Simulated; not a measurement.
# B_Si (+1) in a 108-atom cell of SiC (P6_3mc), part 2 of 2

How does the lattice of SiC (P6_3mc) respond to B_Si at charge +1, and which states lie at the filling edge? The model is a cell of 108 host atoms with 1 Si taken out and 1 B put in.

Plane-wave PAW DFT, r2SCAN; relaxation and single points of a defect supercell at fixed charge in a uniform background.

So far: Set-up; Relaxation, r2SCAN.

## Step 3: Single point on the relaxed structure

Level of this step: plane-wave PAW DFT, r2SCAN; single point of a charged defect supercell on the structure relaxed with r2SCAN; PAW set soft_1.

Defect states can disperse in a cell of this size, so the energy is taken again at a 2×2×2 shifted mesh, on the relaxed structure. This run also reports how far each state near the gap is spread, and the spin density at the nuclei.

The sampling is now a 2×2×2 shifted mesh.

Contents of qp1_M2.point/input.yaml:

```yaml
crystal:
  checkpoint: "../qp1_M2.relax.run"
  host: checkpoint
total_charge: 1
basis:
  ecutwfc: 500
  xc_grid: 2
hamiltonian:
  xc: r2scan
  pseudopotentials: { kind: paw, paw: { folder: soft_1 } }
kpoints:
  mp_grid: { grid: [2, 2, 2], shift: [0.5, 0.5, 0.5] }
magnetization:
  spin_polarized: true
  initial_magnetization: 2
  spin_locking: { lock_magnetization: hard }
scf:
  occupations: { method: fermi_dirac, width: 0.01 }
  max_iter: 100
output:
  forces: true
  eigenvalues: true
  charged_corrections:
    epsilon: [7.09, 7.09, 7.35]
    static_epsilon: [10.43, 10.43, 10.95]
    defect_position: [0.666667, 0.666667, 0.499722]
  eigenstates: { localisation: true }
  populations: true
  efg: {}
checkpoint:
  read: "../qp1_M2.relax.run"
  write: "../qp1_M2.point.run"
  compress: false
  write_wavefunctions: false
  write_every: 100000
```

The run is started by

```sh
$ dft run input.yaml --threads 4 --pin off --max-ram 15073MiB --backend cpu --events-out ev --progress --plain --runs-dir out
```

Numbers of over 12 decimals in the logs are rounded to 6 here.

The log of the run:

```text
[...]
crystal.checkpoint: the structure is that of <dir>, a `relax` run, at its step 7: its result, under r2scan at a charge of 1 e; 108 atoms read, 0 with a starting moment; crystal.structure_sha256 for this input is
[...]
Crystal: 108 atoms, lattice volume = 1116.095 Å³
Basis set: ecut = 500 eV, 28399 PW (Γ), exchange–correlation on 144×144×240 points (8 copies of the dense FFT grid, shifted against one another)
Bands: 324, of which v1, the nominal top of the filled ones, is band 215 counted from 1 (214 counted from 0)
Symmetry: 1 space group operations
[...]
k-points: 4 of 8 (time reversal used)
[...]
Stability of the state it starts from, as read at its close in the collinear treatment: not read, because the mixer in use, unlike msr1, does not test its closes by its own steps (another_mixer); its run was given moments
Starting moments: Σ|m| = 2 μB on 108 of 108 sites; this step starts from the density that it was given
[...]
SCF iter   1: F=—  HF=-47655.705558 eV  |F-HF|=—  |Δ(HF+E_count)|=         —  Δρ=1.96e-3 (↑1.52e-3 ↓1.96e-3)  dr2=1.54e-1  dr2_τ=1.47e-3  dr2_m=1.08e-2  M=2.000 μB ∫|m|=2.245 μB  β_m=1.20  ethr=3.67e-5  ⟨swp⟩=7.4  Hψ=18826  notcnv=0
[...]
spin=Collinear: Kerker preconditioning applied to the charge; magnetization (m = ρ↑ − ρ↓) channel mixes plain (no charge-response kernel on spin).
SCF iter   2: F=—  HF=-47655.723176 eV  |F-HF|=—  |Δ(HF+E_count)|=   1.76e-2  Δρ=1.25e-3 (↑1.08e-3 ↓1.25e-3)  dr2=1.56e-1  dr2_τ=1.41e-4  dr2_m=8.31e-4  M=2.000 μB ∫|m|=2.256 μB  β_m=1.20  ethr=3.59e-5  ⟨swp⟩=3.1  Hψ=4896  notcnv=0  κ⁻¹=1.0e0(r=1)
[...]
SCF iter  12: F=-47655.712751 eV  HF=-47655.712751 eV  |F-HF|=1.36e-8  |Δ(HF+E_count)|=   4.30e-8  Δρ=1.12e-6 (↑1.12e-6 ↓1.10e-6)  dr2=3.80e-8  dr2_τ=2.15e-10  dr2_m=3.36e-10  M=2.000 μB ∫|m|=2.246 μB  ethr=2.33e-11  ⟨swp⟩=8.6  Hψ=11062  notcnv=0
SCF 1 converged in 12 iterations: F = -47655.712751 eV  dr2 = 3.80e-8
[...]
this state was not tested for a lower state beside it, because the mixer in use, unlike msr1, does not test its closes by its own steps (another_mixer; see scf.mixing.algorithm and scf.lower_state_search)
SCF converged after 12 iterations
Magnetization: 2.0000 μB (216.0000 up, 214.0000 down)
Absolute magnetization: 2.2511 μB (∫|ρ↑−ρ↓|, with the PAW one-centre terms)
[...]
Per-site moments (μB) at R_I (Å): [(0.000412188, 0.776818), (0.00128172, 0.776125), (0.00021829, 0.776710), [... 105 left out ...]
Free energy (F): -47655.712751 eV
[...]
Internal energy: -47655.705036 eV  (E = F + TS)
E sigma→0 (E₀):  -47655.708894 eV
Entropy (-TS):   -0.007716 eV (-0.071 meV/atom)
Fermi energy:    9.167196 (↑ 10.612120, ↓ 9.080604) eV
[...]
--- Forces (eV/Å), atoms counted from 1 ---
  atom   1  Si    -0.00599514     0.02619518    -0.00079764
  atom   2  Si     0.07149192    -0.06198049    -0.00815722
  [... 47 atoms left out ...]
  atom  50  Si     0.22844473    -0.04864974     0.01281123
  atom  51  Si    -0.05363347    -0.04140483    -0.10047853
  [... 7 atoms left out ...]
  atom  59  C      0.15216692    -0.15102155     0.07849345
  [... 3 atoms left out ...]
  atom  63  Si    -0.06187226    -0.04948179    -0.11335370
  [... 7 atoms left out ...]
  atom  71  C      0.16752152    -0.03595037    -0.01865695
  [... 26 atoms left out ...]
  atom  98  Si     0.10298554    -0.14156042     0.00369892
  atom  99  Si    -0.06781065    -0.01011011    -0.11859741
  [... 1 atom left out ...]
  atom 101  B     -0.36838140     0.06322115    -0.04581042
  [... 2 atoms left out ...]
  atom 104  C     -0.13473911     0.12084529    -0.00696442
  [... 2 atoms left out ...]
  atom 107  C      0.32032474     0.03058800     0.09372298
  [... 1 atom left out ...]
  max |Σ_I F_I| component: 3.59e-2 eV/Å
--- PAW observables at the nuclei: V_zz in 10²¹ V/m², potentials from the cell's mean, atoms counted from 1 ---
  [... 98 lines on atoms farther from the defect left out ...]
  atom  50  Si V_zz =    +0.960059   η = 0.9327   by run symmetry: allowed
            electrostatic potential = -1361.425099 V   contact ρ = 12851.062297 e/Å³   contact ρ_s (e/Å³): all electrons -0.109094, valence -0.104855
  atom  51  Si V_zz =    +0.680981   η = 0.5696   by run symmetry: allowed
[...]
atom  59  C  V_zz =    +0.291620   η = 0.9437   by run symmetry: allowed
[...]
atom  63  Si V_zz =    +0.725608   η = 0.8576   by run symmetry: allowed
[...]
atom  71  C  V_zz =    +0.871787   η = 0.1579   by run symmetry: allowed
[...]
atom  98  Si V_zz =    +0.924320   η = 0.9491   by run symmetry: allowed
[...]
atom  99  Si V_zz =    +0.585766   η = 0.6477   by run symmetry: allowed
[...]
atom 101  B  V_zz =    +0.540114   η = 0.3318   by run symmetry: allowed
[...]
atom 104  C  V_zz =    +0.311883   η = 0.3301   by run symmetry: allowed
[...]
atom 107  C  V_zz =    -0.237812   η = 0.7172   by run symmetry: allowed
[...]
F Makov-Payne    = n/a  (the rows are of the electrons' constant alone; dft place-levels tells what screens the charge)
[...]
--- Band table (eV; the first three rows and the last of 8) ---
[...]
[... further k-points left out ...]
--- Löwdin populations: 108 sites ---
  site symbol       q [e]    m [muB]
     0     Si      2.9267    -0.0035
     1     Si      2.9235    -0.0038
  [... 47 atoms left out ...]
    49     Si      2.9341    -0.0042
    50     Si      2.9518    -0.0066
  [... 7 atoms left out ...]
    58      C      4.7673     0.1076
  [... 3 atoms left out ...]
    62     Si      2.9499    -0.0090
  [... 7 atoms left out ...]
    70      C      4.7745     0.1436
  [... 26 atoms left out ...]
    97     Si      2.9347    -0.0049
    98     Si      2.9519    -0.0060
  [... 1 atom left out ...]
   100      B      2.9034     0.0062
  [... 2 atoms left out ...]
   103      C      4.7831     0.1077
  [... 2 atoms left out ...]
   106      C      4.7646     0.1017
  [... 1 atom left out ...]
  spilling = 0.009948 (of n_electrons = 430.000000)
```

Run time: 6.7 min. Hardware: 4 threads of Arm Neoverse V2, shared host; peak memory 9.1 GiB; 25 min of CPU time.

Under r2SCAN at a 2×2×2 shifted mesh the largest force component on this structure is 0.37 eV/Å, so it isn't at rest in these settings.

From eigenstates.tsv, first k-point; energies on the run's zero. The participation number counts the atoms that a state is spread over, of 108; bands count from 0.

```
spin  band  energy (eV)  occupation  participation  largest share on  share
down   209        8.618        1.00           63.7              C104   0.04
down   210        8.652        1.00           59.3               C59   0.04
down   211        8.760        1.00           66.2               C55   0.03
down   212        8.862        1.00           76.1               C68   0.02
down   213        8.913        1.00           72.2              C107   0.03
down   214        9.083        0.43           56.0              C104   0.05
down   215        9.238        0.00           41.5               C71   0.09
down   216       12.188        0.00           88.4              Si28   0.02
down   217       12.208        0.00           96.1               Si4   0.02
down   218       12.480        0.00           93.2               Si3   0.02
down   219       12.504        0.00           85.4              Si75   0.02
  up   210        8.581        1.00           64.5               C59   0.03
  up   211        8.711        1.00           67.4               C55   0.03
  up   212        8.805        1.00           75.9               C68   0.02
  up   213        8.855        1.00           71.9              C107   0.03
  up   214        8.997        1.00           57.8               C71   0.05
  up   215        9.117        1.00           60.1               C71   0.05
  up   216       12.172        0.00           89.4              Si28   0.02
  up   217       12.192        0.00           96.6               Si4   0.02
  up   218       12.464        0.00           93.6               Si3   0.02
  up   219       12.486        0.00           86.1              Si75   0.02
  up   220       12.761        0.00          102.7               Si4   0.01
```

Löwdin populations of the atoms near the centre, and their excess over far atoms of the same element, which can also hold differences between inequivalent host sites (the log counts sites from 0):

```
atom  distance from the centre (Å)  electrons  excess
B101                          0.05      2.903       -
C107                          1.75      4.765  -0.198
 C59                          1.76      4.767  -0.196
C104                          1.77      4.783  -0.180
 C71                          1.80      4.774  -0.188
Si63                          3.04      2.950   0.011
Si51                          3.04      2.952   0.013
Si98                          3.04      2.935  -0.004
```

The largest moments in the atoms' spheres: C71 0.09, C104 0.06, C59 0.06, C107 0.06, C47 0.04, C35 0.03 μB.

Isotropic hyperfine couplings from the contact spin densities (Fermi contact term with core polarisation, no dipolar part), the largest:

```
atom  isotope  distance from the centre (Å)  contact spin density (e/Å³)  A (MHz)
 C71      13C                          1.80                        0.147     12.2
B101      11B                          0.05                      -0.0938    -10.0
Si77     29Si                          3.05                       -0.139      9.1
Si65     29Si                          3.05                       -0.137      9.0
Si63     29Si                          3.04                       -0.127      8.3
Si53     29Si                          3.05                       -0.119      7.9
C104      13C                          1.77                       0.0935      7.8
 C59      13C                          1.76                       0.0910      7.6
 Si5     29Si                          3.05                       -0.115      7.6
Si98     29Si                          3.04                       -0.113      7.4
```

From the caveats of place-levels on the r2SCAN run of this state at a 2×2×2 shifted mesh, each cut to its opening words:

- charge +1 (2 μB): it parts from the run at its places by a charge that spreads by about 5.1 Å along one vector (2.6 Å or more is wide), by its potential at epsilon [7.09, 7.09, [...]
- charge +1 (2 μB): a band-filling correction moves a carrier to the host's band edge, which changes its energy by -0.220 eV
- charge +1 (2 μB): its alignment with the host at atomic sites is doubtful: the mean over the far sites moves by +0.1076 eV from their farther parts to their nearer, more than [...]
- charge +1 (2 μB): the host's ions (past the first shell or, of a walk that freed a part, those that it held) aren't shown at rest: they stand up to 0.049 Å off their sites, 1.53 [...]
- charge +1 (2 μB): its moments are held at its close (magnetization.spin_locking), by a field of 0.087 eV a Bohr magneton, and its energy and levels are of the state that this [...]
- charge +1 (2 μB): flagged: stability check not made

## Step 4: What came out

- charge: +1
- total moment: 2.00 μB, locked in the input
- energy gained in the first finished relaxation of this state as set up: 3.93 eV, from the randomly displaced start
- largest displacement from the ideal sites: 0.14 Å
- neighbours of B101: C 1.72, C 1.75, C 1.76, C 1.84, Si 3.00, Si 3.01, Si 3.01, Si 3.02, Si 3.04, Si 3.04, Si 3.04, Si 3.06, Si 3.06, Si 3.07 Å
- move of B101 off its site: 0.04 Å
- states at the filling edge: filled in part
- largest moment in an atom's sphere: 0.09 μB on C71

What this shows: At charge +1 the cell relaxes by 3.93 eV from its start (a figure that depends in part on that start) in its first finished relaxation; after the last one (r2SCAN) atoms stand up to 0.14 Å from the ideal sites. place-levels (r2SCAN) holds charge +1 at 2 μB (lowest) and 0 μB (0.10 eV over the lowest), and puts (+1/0) at 0.00 eV (with band filling) above the valence top, with a gap of 2.37 eV. The energy fell by 3.933 eV from the randomly displaced start; against the sites as typed, C107 ends farthest off, by 0.14 Å, once the mean shift is taken out. Against a neutral run at the same places, place-levels reads the difference in charge as wide (5.11 Å where it is widest against the cell, wide from 2.62 Å); the carrier so read can be that of either run. Under r2SCAN at a 2×2×2 shifted mesh, some levels at the filling edge are filled in part, under a smearing of 0.01 eV. Under r2SCAN at a 2×2×2 shifted mesh, the place-levels run that reads this state adds a band-filling term of -0.22 eV, which it does where it finds carriers beyond a band edge of the host. Under r2SCAN the spin or a carrier reads as spread out; as far as it is, those hyperfine couplings shrink as the cell grows and aren't those of a centre alone. What this leaves open: r2SCAN makes the gap too small and tends to spread out bound carriers; force components of up to 0.37 eV/Å remain in a run at the final settings.

[Logs are printed without paths, hosts, clocks, repeated set-up lines and the standing remarks that a program may print on its own settings, such as how far it seeks lower states.]

[Hosts, paths, dates, database ids (printed as entryN), source tags and the programs' standing remarks are cut or masked in the printed files.]

[A defect's name tells the site on which it was built; relaxed atoms can leave that site.]

[For some hosts the program warned that the k-mesh of the response run may be too coarse for force constants and the static dielectric constant; such warnings are not shown here.]
